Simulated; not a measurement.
**A Hubbard U under G0W0: InAs (F-43m)**

Wanted: the sensitivity of G0W0 for InAs (F-43m) to the U on In d.

Program: an electronic-structure code. Level of theory: G0W0 on a series of starts, plane waves, PAW. Results are calculated unless marked as measured.

The database entry behind the starting cell differs from later determinations by our own check (about 0.4 % short), so it need not match the best structure at ambient conditions.

## 1. The starting structure

Symmetry: F-43m, No. 216, cubic system. Conventional cell: a = 6.036 Å, b = 6.036 Å, c = 6.036 Å, α = 90.00°, β = 90.00°, γ = 90.00°. In has 4 As at 2.61 Å nearest. Nearest to As lie 4 In at 2.61 Å. Farther neighbours are not listed.

The cell and positions come from the Crystallography Open Database and are kept as given unless a step says otherwise.

## 2. Start r2SCAN

Now the one-shot GW correction: screening in the RPA, then the self-energy of the levels asked for. This step takes PAW set soft_1 files.

This step: G0W0 on r2SCAN, plane waves, PAW; PAW set soft_1.

The input, input.yaml:

```yaml
crystal:
  lattice:
    - [0.0, 3.018, 3.018]
    - [3.018, 0.0, 3.018]
    - [3.018, 3.018, 0.0]
  atoms:
    - { symbol: In, position: [0.0, 0.0, 0.0] }
    - { symbol: As, position: [0.25, 0.25, 0.25] }
kpoints:
  mp_grid: { grid: [6, 6, 6] }
hamiltonian:
  xc: r2scan
  pseudopotentials: { kind: paw, paw: { folder: soft_1 } }
scf:
  occupations: { method: fixed }
gw:
  n_empty_bands: 229
  ecut_chi: 150.0
  qp_bands: [v2, c2]
  qp_kpoints: band_edges
  screening: { model: contour_deformation }
```

Run with:

```sh
$ dft run input.yaml --threads 3 --pin off --max-ram 92160MiB --backend cuda --events-out ev --progress --plain --runs-dir out --devices 1 --max-vram 13GiB
```

Numbers of over 12 decimals in the logs are rounded to 6 here.

What it wrote:

```text
GPUs: using 1 of 1 available (devices: 1).
Engine: dft, x86_64-unknown-linux-gnu
Pseudopotentials: kind: paw
Pseudopotential: In, paw, valence charge 13, recommended cutoff 500 eV (meta_gga), soft_1/In.paw
Pseudopotential: As, paw, valence charge 15, recommended cutoff 500 eV (meta_gga), soft_1/As.paw
Functional definition: r2SCAN
  parameter k0 = 0.174
  parameter k1 = 0.065
  parameter a1 = 4.9479
  exchange = r2scan_x(k0 = k0, k1 = k1, a1 = a1)
  correlation = r2scan_c
device memory: the entry about to start is reckoned to put 0.8 GiB on a device that reports 48.9 GiB free (of which the cap on the GPU budget leaves the run 13.0 GiB)
GPU FFT provider: cuFFT
GPU libraries: cuBLAS 13.8.2, cuFFT 12.4.0, cuSOLVER 12.3.4
Crystal: 2 atoms, lattice volume = 54.978 Å³
Basis set: ecut = 500 eV, 1411 PW (Γ), exchange–correlation on 128×128×128 points (64 copies of the dense FFT grid, shifted against one another)
Bands: 18, of which v1, the nominal top of the filled ones, is band 14 counted from 1 (13 counted from 0)
Symmetry: 24 space group operations
Space group: F-43m (ITA 216), of the structure as read, at distance tolerance 3.8e-5 Å
k-points: 16 of 216 (time reversal used)
Non-local potential: In, projectors of the file, l = 0: 2, l = 1: 2, l = 2: 2, l = 3: 1
Non-local potential: As, projectors of the file, l = 0: 2, l = 1: 2, l = 2: 3, l = 3: 1
PAW form: soft (Blöchl's): semilocal exchange-correlation on the pseudo side does not see the compensation charge
PAW frozen core: In, regenerated for the run's functional (the file was generated under x = pbe(κ = 0.804, μ = 0.219515), c = pbe(β = 0.066725))
PAW frozen core: As, regenerated for the run's functional (the file was generated under x = pbe(κ = 0.804, μ = 0.219515), c = pbe(β = 0.066725))
PAW one-centre angular grid: In, 590 points (default); XC on 160 Gauss nodes
PAW one-centre angular grid: As, 590 points (default); XC on 160 Gauss nodes
Initial density: superposition of atomic densities (chi_scale 0.1, normalization cell, long waves kept (reshape's long-wave potential 0.00 eV rms))
Initial wavefunctions: pseudopotential atomic-orbital guess
GPU buffer pool allocated for 32768 grid points (all kernels)
GPU transforms: local potential: pruned to the plane-wave sphere, on 30×32×32; band sums: pruned to the plane-wave sphere, on 32×32×32
Functional: x = r2scan, c = r2scan; τ floored in thin density (d = 2e-4 eV/Å³)
iter 1 solved again at ethr=1.75e-3 eV; its pass at ethr=3.10e-3 eV (dr2=4.89e-1 eV) is discarded
SCF iter   1: F=—  HF=-10477.209454 eV  |F-HF|=—  |Δ(HF+E_count)|=         —  Δρ=3.31e-2  dr2=4.90e-1  dr2_τ=1.25e-2  ethr=1.75e-3  ⟨swp⟩=1.0  Hψ=1746  notcnv=0  defer=4
preconditioner: auto → none  [insulator: Δε(μ)=0.209 eV  Ē_g=15.610 eV  n_scr=14 (ndim 8)  ℏωp=21.2 eV  f_vac=0.007  ε∞_Penn≈2.9]
SCF iter   2: F=—  HF=-10477.212818 eV  |F-HF|=—  |Δ(HF+E_count)|=   3.36e-3  Δρ=1.55e-2  dr2=8.83e-2  dr2_τ=1.11e-3  ethr=1.75e-3  ⟨swp⟩=2.1  Hψ=365  notcnv=0  defer=26
SCF iter   3: F=—  HF=-10477.222364 eV  |F-HF|=—  |Δ(HF+E_count)|=   9.55e-3  Δρ=2.59e-3  dr2=5.84e-3  dr2_τ=1.55e-4  ethr=3.16e-4  ⟨swp⟩=2.2  Hψ=673  notcnv=0  defer=25
SCF iter   4: F=—  HF=-10477.219547 eV  |F-HF|=—  |Δ(HF+E_count)|=   2.82e-3  Δρ=8.08e-4  dr2=2.19e-4  dr2_τ=6.49e-6  ethr=2.08e-5  ⟨swp⟩=3.0  Hψ=578  notcnv=0  defer=28
SCF iter   5: F=—  HF=-10477.219578 eV  |F-HF|=—  |Δ(HF+E_count)|=   3.13e-5  Δρ=2.27e-4  dr2=9.90e-6  dr2_τ=3.75e-7  ethr=7.81e-7  ⟨swp⟩=2.0  Hψ=460  notcnv=0  defer=28
SCF iter   6: F=—  HF=-10477.219584 eV  |F-HF|=—  |Δ(HF+E_count)|=   6.05e-6  Δρ=7.21e-5  dr2=1.13e-6  dr2_τ=3.70e-8  ethr=3.54e-8  ⟨swp⟩=2.0  Hψ=512  notcnv=0  defer=6
SCF iter   7: F=-10477.219585 eV  HF=-10477.219585 eV  |F-HF|=3.97e-9  |Δ(HF+E_count)|=   5.57e-7  Δρ=3.18e-6  dr2=5.97e-9  dr2_τ=1.34e-10  ethr=3.57e-10  ⟨swp⟩=4.5  Hψ=1302  notcnv=0
SCF 1 converged in 7 iterations: F = -10477.219585 eV  dr2 = 5.97e-9
[...]
device memory: the entry about to start is reckoned to put 0.4 GiB on a device that reports 48.2 GiB free (of which the cap on the GPU budget leaves the run 13.0 GiB)
NSCF: frozen V_eff on 1 k-points
SCF converged after 7 iterations
Free energy (F): -10477.219585 eV
Harris-Foulkes:  -10477.219585 eV  (|F-HF|=3.97e-9)
Internal energy: -10477.219585 eV  (E = F + TS)
E sigma→0 (E₀):  -10477.219585 eV
Fermi energy:    7.522428 eV
--- Per-component energies (eV) ---
  E_band       = -333.440514
  E_kinetic    = 317.030335
  E_local      = -3472.620516  (includes V_loc(G=0)·N_el)
  E_nonlocal   = -65.637221
  E_hartree    = 1731.192031
  E_xc         = -197.829715
  E_vxc        = -173.149439  (∫ρ·V_xc dr)
  E_paw        = -6261.063177  (= ΣΔE_a)
  E_vpaw       = -412.082492  (= ΣTr[D̂ρ^β])
  E_aug_tail   = -0.000058  (compensation charges beyond the density's cutoff)
  E_vtau       = 10.638519  (kinetic-family band-sum trace: ∫τ·v_τ [+ j·A + Jᵃ·Aᵃ] dr)
  E_ewald      = -2527.799418
  E_core_change = -0.491845  (= ΣΔE_core)
  E_smearing   = -0.000000  (= −TS)
  E_closure    = 0.000000  (closes the sum)
  Σ components = -10477.219585   (vs F -10477.219585, Δ=0.00e0)
--- Band table (eV; the first three rows and the last of 16) ---
  k-point 0: bands = [... 10 lower, -4.8078, 7.5224, 7.5224, 7.5224, 7.7984, 11.8032, 11.8032, 11.8032]
  k-point 1: bands = [... 10 lower, -4.5075, 5.0759, 7.2007, 7.2007, 9.1444, 12.2407, 12.2631, 12.2631]
  k-point 2: bands = [... 10 lower, -3.7628, 2.7072, 6.7037, 6.7037, 9.0167, 12.6282, 12.6282, 14.1479]
  k-point 15: bands = [... 10 lower, -2.6355, 1.6780, 4.6154, 4.6837, 10.9264, 11.3197, 14.4847, 15.0197]
--- G₀W₀: contour deformation, 8 samples at zero and on the imaginary axis and 2 off it, 216 q-points, 229 empty bands' worth ---
  eigenvalues of the whole cell's RPA ε∞ on this k-mesh (on a slab, of 1 + 4πα/V) = 176.6818, 176.6818, 176.6818; static W/v taken at q = 0 is 0.005660
  bands read: the sum over 243 bands ends inside a degenerate multiplet in 1 slot, whose members it reads at an even weight; the widest, k=0: bands 242 to 244 (counted from 1) at 2/3 each
  gw.qp_kpoints: band_edges: 9 of 16 stored k-points solved, in 1 pass; an edge of the gap read off the rows below is read off those points alone
    valence top: of the k-points left out ik 7 came nearest to being solved in a further pass, in band 14 (counted from 1, as in the quasiparticle table): it holds the edge there only if its correction is more favourable than any solved in that band by at least 1.065 eV; those differ by 0.076 eV
    conduction bottom: of the k-points left out ik 10 came nearest to being solved in a further pass, in band 15 (counted from 1, as in the quasiparticle table): it holds the edge there only if its correction is more favourable than any solved in that band by at least 1.924 eV; those differ by 0.199 eV
    ik  band        ε_KS         Σx   Σc(E_QP)       V_xc       Z   E_QP_lin       E_QP  E_QP is
     0    13      7.5224   -16.6234     0.9702   -15.3760  0.7415     7.2399     7.2452  root
     0    14      7.5224   -16.6234     0.9702   -15.3760  0.7415     7.2399     7.2452  root
     0    15      7.7984   -11.0565    -3.5300   -14.5069  0.7602     7.7191     7.7187  root
     0    16     11.8032    -7.4079    -4.1920   -11.5520  0.7435    11.7554    11.7552  root
     1    13      7.2007   -16.3383     1.0656   -14.9795  0.7397     6.9018     6.9077  root
     1    14      7.2007   -16.3383     1.0656   -14.9795  0.7397     6.9018     6.9077  root
     1    15      9.1444   -10.1771    -3.6131   -13.7414  0.7543     9.0957     9.0956  root
     1    16     12.2407    -7.9033    -4.3054   -12.1170  0.7357    12.1496    12.1491  root
     2    13      6.7037   -16.0871     1.2610   -14.5113  0.7358     6.3819     6.3889  root
     2    14      6.7037   -16.0871     1.2610   -14.5113  0.7358     6.3819     6.3889  root
     2    15      9.0167    -9.2737    -3.7461   -12.9583  0.7581     8.9552     8.9550  root
     2    16     12.6282    -7.1785    -4.4082   -11.5233  0.7330    12.5650    12.5648  root
     3    13      6.4990   -16.0145     1.3451   -14.3473  0.7340     6.1693     6.1768  root
     3    14      6.4990   -16.0145     1.3451   -14.3473  0.7340     6.1693     6.1768  root
[...]
9    16     10.4409    -8.0166    -4.0223   -11.9731  0.7499    10.3754    10.3750  root
    12    13      5.1112   -15.3222     1.8728   -13.0964  0.7159     4.7481     4.7582  root
    12    14      5.1112   -15.3222     1.8728   -13.0964  0.7159     4.7481     4.7582  root
    12    15      9.3434    -6.4624    -3.6166    -9.8894  0.7643     9.1556     9.1538  root
    12    16      9.8805    -8.0039    -3.8400   -11.7669  0.7563     9.8037     9.8034  root
```

Run time: 37 s. Hardware: 1 × NVIDIA H100 80GB HBM3 (shared by 6 runs) with 3 threads of AMD EPYC 7R13 (Zen 3), shared host; peak memory 1.4 GiB.

Numbers from this step:

- bands summed: 243
- RPA ε∞ on this mesh (eigenvalues): 176.7, 176.7, 176.7
- plane waves in the screening matrix: 259
- q-points in the mesh: 216
- G0W0 gap on the mesh: 0.4735 eV
- k of the valence top: 0, 0, 0
- k of the conduction bottom: 0, 0, 0
- starting gap on the mesh: 0.2759 eV
- Z at the valence top: 0.7415
- Z at the conduction bottom: 0.7602
- least direct G0W0 gap on the computed points: 0.4735 eV

The gap on the mesh goes from 0.28 eV to 0.47 eV, a correction of +0.20 eV. Between the two edge states, bare exchange in place of the xc potential would open the gap by 4.70 eV, and correlation takes back 4.50 eV.

## 3. Start r2SCAN+U(In-d,2)

A Hubbard term shifts the chosen shell in the start, and with it the screening and the orbitals.

This step: G0W0 on r2SCAN+U, plane waves, PAW; PAW set soft_1.

input.yaml: that of step 2 with these lines changed.

```diff
@@ -12,2 +12,5 @@
   xc: r2scan
+  hubbard:
+    projectors: ortho-atomic
+    sites: [{ species: In, l: d, u_eff: 2.0 }]
   pseudopotentials: { kind: paw, paw: { folder: soft_1 } }
```

What it wrote:

```text
GPUs: using 1 of 1 available (devices: 1).
[...]
GPU FFT provider: cuFFT
GPU libraries: cuBLAS 13.8.2, cuFFT 12.4.0, cuSOLVER 12.3.4
Crystal: 2 atoms, lattice volume = 54.978 Å³
Basis set: ecut = 500 eV, 1411 PW (Γ), exchange–correlation on 128×128×128 points (64 copies of the dense FFT grid, shifted against one another)
Bands: 18, of which v1, the nominal top of the filled ones, is band 14 counted from 1 (13 counted from 0)
[... 1 set-up line left out ...]
[...]
k-points: 16 of 216 (time reversal used)
[...]
GPU buffer pool allocated for 32768 grid points (all kernels)
[...]
SCF iter   7: F=-10477.202832 eV  HF=-10477.202832 eV  |F-HF|=3.25e-9  |Δ(HF+E_count)|=   4.87e-7  Δρ=3.11e-6  dr2=5.76e-9  dr2_τ=1.23e-10  ethr=3.57e-10  ⟨swp⟩=4.6  Hψ=1296  notcnv=0
SCF 1 converged in 7 iterations: F = -10477.202832 eV  dr2 = 5.76e-9
[...]
Occupation matrices written to <dir>
[...]
0    13      7.5087   -16.5422     0.9615   -15.3145  0.7409     7.2376     7.2426  root
     0    14      7.5087   -16.5422     0.9615   -15.3145  0.7409     7.2376     7.2426  root
     0    15      7.8023   -11.0482    -3.5294   -14.5007  0.7597     7.7257     7.7254  root
     0    16     11.8057    -7.4000    -4.1907   -11.5454  0.7431    11.7605    11.7603  root
     1    13      7.1889   -16.2678     1.0582   -14.9266  0.7391     6.9000     6.9059  root
     1    14      7.1889   -16.2678     1.0582   -14.9266  0.7391     6.9000     6.9059  root
     1    15      9.1463   -10.1667    -3.6141   -13.7356  0.7538     9.1013     9.1012  root
     1    16     12.2408    -7.8847    -4.3051   -12.1020  0.7352    12.1535    12.1530  root
[...]
12    13      5.1097   -15.3044     1.8688   -13.0842  0.7151     4.7480     4.7582  root
    12    14      5.1097   -15.3044     1.8688   -13.0842  0.7151     4.7480     4.7582  root
    12    15      9.3412    -6.4285    -3.6170    -9.8594  0.7639     9.1568     9.1550  root
    12    16      9.8798    -7.9759    -3.8403   -11.7437  0.7559     9.8076     9.8073  root
[key lines of the parts left out:]
SCF converged after 7 iterations
Free energy (F): -10477.202832 eV
Fermi energy:    7.508673 eV
```

Elapsed: 27 s, on 1 × NVIDIA H100 80GB HBM3 (shared by 6 runs) with 3 threads; peak memory 1.4 GiB; 29 s of CPU time.

This step gave:

* bands summed: 243
* RPA ε∞ on this mesh (eigenvalues): 149.2, 149.2, 149.2
* plane waves in the screening matrix: 259
* q-points in the mesh: 216
* G0W0 gap on the mesh: 0.4828 eV
* k of the valence top: 0, 0, 0
* k of the conduction bottom: 0, 0, 0
* starting gap on the mesh: 0.2936 eV
* Z at the valence top: 0.7409
* Z at the conduction bottom: 0.7597
* least direct G0W0 gap on the computed points: 0.4828 eV

Against the run with 6×6×6 mesh, 229 empty bands, screening to 150 eV, PAW set soft_1 files on r2SCAN, the gap moves by +0.009 eV.

## 4. Start r2SCAN+U(In-d,8)

input.yaml: that of step 3 with these lines changed.

```diff
@@ -14,3 +14,3 @@
     projectors: ortho-atomic
-    sites: [{ species: In, l: d, u_eff: 2.0 }]
+    sites: [{ species: In, l: d, u_eff: 8.0 }]
   pseudopotentials: { kind: paw, paw: { folder: soft_1 } }
```

What it wrote:

```text
GPUs: using 1 of 1 available (devices: 1).
[...]
GPU FFT provider: cuFFT
GPU libraries: cuBLAS 13.8.2, cuFFT 12.4.0, cuSOLVER 12.3.4
Crystal: 2 atoms, lattice volume = 54.978 Å³
Basis set: ecut = 500 eV, 1411 PW (Γ), exchange–correlation on 128×128×128 points (64 copies of the dense FFT grid, shifted against one another)
Bands: 18, of which v1, the nominal top of the filled ones, is band 14 counted from 1 (13 counted from 0)
[...]
1    16     12.2407    -7.8396    -4.3031   -12.0647  0.7347    12.1632    12.1628  root
[...]
12    13      5.1066   -15.2675     1.8595   -13.0572  0.7154     4.7447     4.7559  root
    12    14      5.1066   -15.2675     1.8595   -13.0572  0.7154     4.7447     4.7559  root
    12    15      9.3358    -6.3478    -3.6170    -9.7865  0.7633     9.1591     9.1575  root
    12    16      9.8778    -7.9092    -3.8388   -11.6871  0.7551     9.8171     9.8168  root
[key lines of the parts left out:]
SCF converged after 7 iterations
Free energy (F): -10477.160353 eV
Fermi energy:    7.475889 eV
```

Elapsed: 31 s, on 1 × NVIDIA H100 80GB HBM3 (shared by 6 runs) with 3 threads; peak memory 1.4 GiB; 39 s of CPU time.

This step gave:

| Quantity | Value |
| --- | --- |
| bands summed | 243 |
| RPA ε∞ on this mesh (eigenvalues) | 104.1, 104.1, 104.1 |
| plane waves in the screening matrix | 259 |
| G0W0 gap on the mesh | 0.5135 eV |
| k of the valence top | 0, 0, 0 |
| k of the conduction bottom | 0, 0, 0 |
| starting gap on the mesh | 0.3361 eV |
| least direct G0W0 gap on the computed points | 0.5135 eV |

Against the run with 6×6×6 mesh, 229 empty bands, screening to 150 eV, PAW set soft_1 files on r2SCAN+U(In-d,2), the gap moves by +0.03 eV, while the start moved by +0.04 eV.

## 5. Start r2SCAN+U(In-d,10)

input.yaml: that of step 4 with these lines changed.

```diff
@@ -14,3 +14,3 @@
     projectors: ortho-atomic
-    sites: [{ species: In, l: d, u_eff: 8.0 }]
+    sites: [{ species: In, l: d, u_eff: 10.0 }]
   pseudopotentials: { kind: paw, paw: { folder: soft_1 } }
```

What it wrote:

```text
GPUs: using 1 of 1 available (devices: 1).
[...]
GPU FFT provider: cuFFT
GPU libraries: cuBLAS 13.8.2, cuFFT 12.4.0, cuSOLVER 12.3.4
Crystal: 2 atoms, lattice volume = 54.978 Å³
Basis set: ecut = 500 eV, 1411 PW (Γ), exchange–correlation on 128×128×128 points (64 copies of the dense FFT grid, shifted against one another)
Bands: 18, of which v1, the nominal top of the filled ones, is band 14 counted from 1 (13 counted from 0)
[...]
1    16     12.2407    -7.8274    -4.3022   -12.0544  0.7347    12.1658    12.1655  root
[...]
12    13      5.1060   -15.2588     1.8581   -13.0504  0.7153     4.7435     4.7557  root
    12    14      5.1060   -15.2588     1.8581   -13.0504  0.7153     4.7435     4.7557  root
    12    15      9.3342    -6.3262    -3.6166    -9.7666  0.7632     9.1597     9.1580  root
    12    16      9.8773    -7.8914    -3.8379   -11.6716  0.7551     9.8198     9.8195  root
[key lines of the parts left out:]
SCF converged after 7 iterations
Free energy (F): -10477.148293 eV
Fermi energy:    7.467117 eV
```

Wall time 30 s (1 × NVIDIA H100 80GB HBM3 (shared by 6 runs) with 3 threads); peak memory 1.4 GiB; 41 s of CPU time.

This step gave:

| Item | Value |
| --- | --- |
| bands summed | 243 |
| RPA ε∞ on this mesh (eigenvalues) | 95.38, 95.38, 95.38 |
| plane waves in the screening matrix | 259 |
| G0W0 gap on the mesh | 0.5239 eV |
| k of the valence top | 0, 0, 0 |
| k of the conduction bottom | 0, 0, 0 |
| starting gap on the mesh | 0.3475 eV |
| least direct G0W0 gap on the computed points | 0.5239 eV |

Against the run with 6×6×6 mesh, 229 empty bands, screening to 150 eV, PAW set soft_1 files on r2SCAN+U(In-d,8), the gap moves by +0.010 eV.

## 6. The series

All with 6×6×6 mesh, 229 empty bands, screening to 150 eV, PAW set soft_1 files. Times are wall times on 1 × NVIDIA H100 80GB HBM3 (shared by 6 runs) with 3 threads of AMD EPYC 7R13 (Zen 3), shared host, good to a factor of about two.

| U on In d (eV) | starting gap (eV) | G0W0 gap (eV) | shift (eV) | mean RPA ε∞ | time |
| --- | --- | --- | --- | --- | --- |
| 0 | 0.28 | 0.47 | +0.20 | 176.68 | 37 s |
| 2 | 0.29 | 0.48 | +0.19 | 149.20 | 27 s |
| 8 | 0.34 | 0.51 | +0.18 | 104.09 | 31 s |
| 10 | 0.35 | 0.52 | +0.18 | 95.38 | 30 s |

## 7. Outcome

```
r2SCAN            : start 0.28 eV, G0W0 0.47 eV
r2SCAN+U(In-d,2)  : start 0.29 eV, G0W0 0.48 eV
r2SCAN+U(In-d,8)  : start 0.34 eV, G0W0 0.51 eV
r2SCAN+U(In-d,10) : start 0.35 eV, G0W0 0.52 eV
known limits      : not at the basis limit; screening runs away on this mesh; no spin-orbit coupling; coarse k mesh
```

**Reading.** From 0 to 10 eV the starting gap changes by +0.07 eV and the G0W0 gap by +0.05 eV, while the mean ε∞ goes from 176.68 to 95.38. The correction stays positive over the whole series, so no start here reproduces itself. Bands and cutoff are finite, so the gap is not at the basis limit. The miss can reach some tenths of an eV and take either sign; the mesh is an error of its own. The 6×6×6 mesh is coarse for this cell (its supercell is 26 Å along the shortest edge). The RPA ε∞ on it, from the r2SCAN start, is 176.68; such meshes misread the long-range screening, most where the gap is narrow. On this mesh the RPA ε∞ passes 90, more than nearly any semiconductor shows; a coarse mesh does this where one point with a narrow direct gap carries much weight. The screening is then too strong, and the G0W0 gap should not be taken as the material's. The many-body steps are scalar-relativistic: spin-orbit coupling is not in them.

[Paths, hosts, dates, memory and timing lines, banners, echoed tables and standing remarks are left out of the program output.]

[Logs are printed without paths, hosts, clocks, repeated set-up lines and the standing remarks that a program may print on its own settings, such as how far it seeks lower states.]

[Runs of the session that timed out or met a known fault of the program may be left out.]

[Cells called generated may have been cut or substituted from an entry of the Crystallography Open Database or the Materials Project.]

[Hosts, paths, dates, database ids (printed as entryN), source tags and the programs' standing remarks are cut or masked in the printed files.]
